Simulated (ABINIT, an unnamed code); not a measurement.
KF (Carobbiite), treated twice.

Symmetry: Fm-3m, No. 225, cubic system. Conventional cell: a = 5.344 Å, b = 5.344 Å, c = 5.344 Å, α = 90.00°, β = 90.00°, γ = 90.00°. Nearest to K lie 6 F at 2.67 Å. Nearest to F lie 6 K at 2.67 Å. Farther neighbours and most contacts between anions are not listed.

```xyz
2
Lattice="0.0000 2.6719 2.6719 2.6719 0.0000 2.6719 2.6719 2.6719 0.0000" Properties=species:S:1:pos:R:3 pbc="T T T"
K     0.0000    0.0000    0.0000
F     2.6719    2.6719    2.6719
```

The cell and positions come from the Crystallography Open Database and are kept as given unless a step says otherwise.

The first (ABINIT, G0W0 on LDA, norm-conserving files, 4×4×4 mesh, 43 bands, screening to 114.3 eV, Godby-Needs plasmon pole) moved the gap on the mesh from 5.82 eV to 9.83 eV.

**Question.** What gap does the second give (unnamed code, G0W0 on LDA, norm-conserving files, 4×4×4 mesh, 43 bands, screening to 114.29 eV, Godby-Needs plasmon pole)?

9.83 eV, that is −0.002 eV from the first. The unnamed code solves the quasiparticle equation, where the first program linearises it; linearised, the unnamed code gives 9.874 eV. The starting gaps are 5.822 eV and 5.822 eV, so the corrections differ by −0.001 eV. No run here separates the causes.

In the G0W0 run levels were corrected at 1 k point alone, so a gap called «on the mesh» is the least over those, and an edge elsewhere would be missed.

The 4×4×4 mesh is coarse for this cell (its supercell is 15 Å along the shortest edge). The RPA ε∞ on it, from the LDA start, is 1.95; such meshes misread the long-range screening, most where the gap is narrow.

Measured cost of this study's runs, whether or not they are used above (LDA, KF, 2 atoms), all on 1 thread of Arm Neoverse V1, shared host:

| program | run | k-mesh | cutoff | bands | empty bands | screening cutoff | frequencies | wall time |
| --- | --- | --- | --- | --- | --- | --- | --- | --- |
| unnamed code | G0W0 | 4×4×4 | 979.6 eV | – | 35 | 114.3 eV | plasmon pole | 4.9 s |

Each time is that of one step. Some steps read the files of earlier runs, which need not all be listed here.

[Paths, hosts, dates, memory and timing lines, banners, echoed tables and standing remarks are left out of the program output.]

[Logs are printed without paths, hosts, clocks, repeated set-up lines and the standing remarks that a program may print on its own settings, such as how far it seeks lower states.]

[Runs of the session that timed out or met a known fault of the program may be left out.]

[Hosts, paths, dates, database ids (printed as entryN), source tags and the programs' standing remarks are cut or masked in the printed files.]

[G0W0 gaps are taken among the corrected bands and points alone; a level outside them can change the order at an edge.]

[Where the unnamed code stands beside ABINIT at settings called matched, ABINIT's density can come from a denser mesh and the files from another edition; pairs whose starting gaps differed by over 0.03 eV were left out, so agreement reads better than it is.]
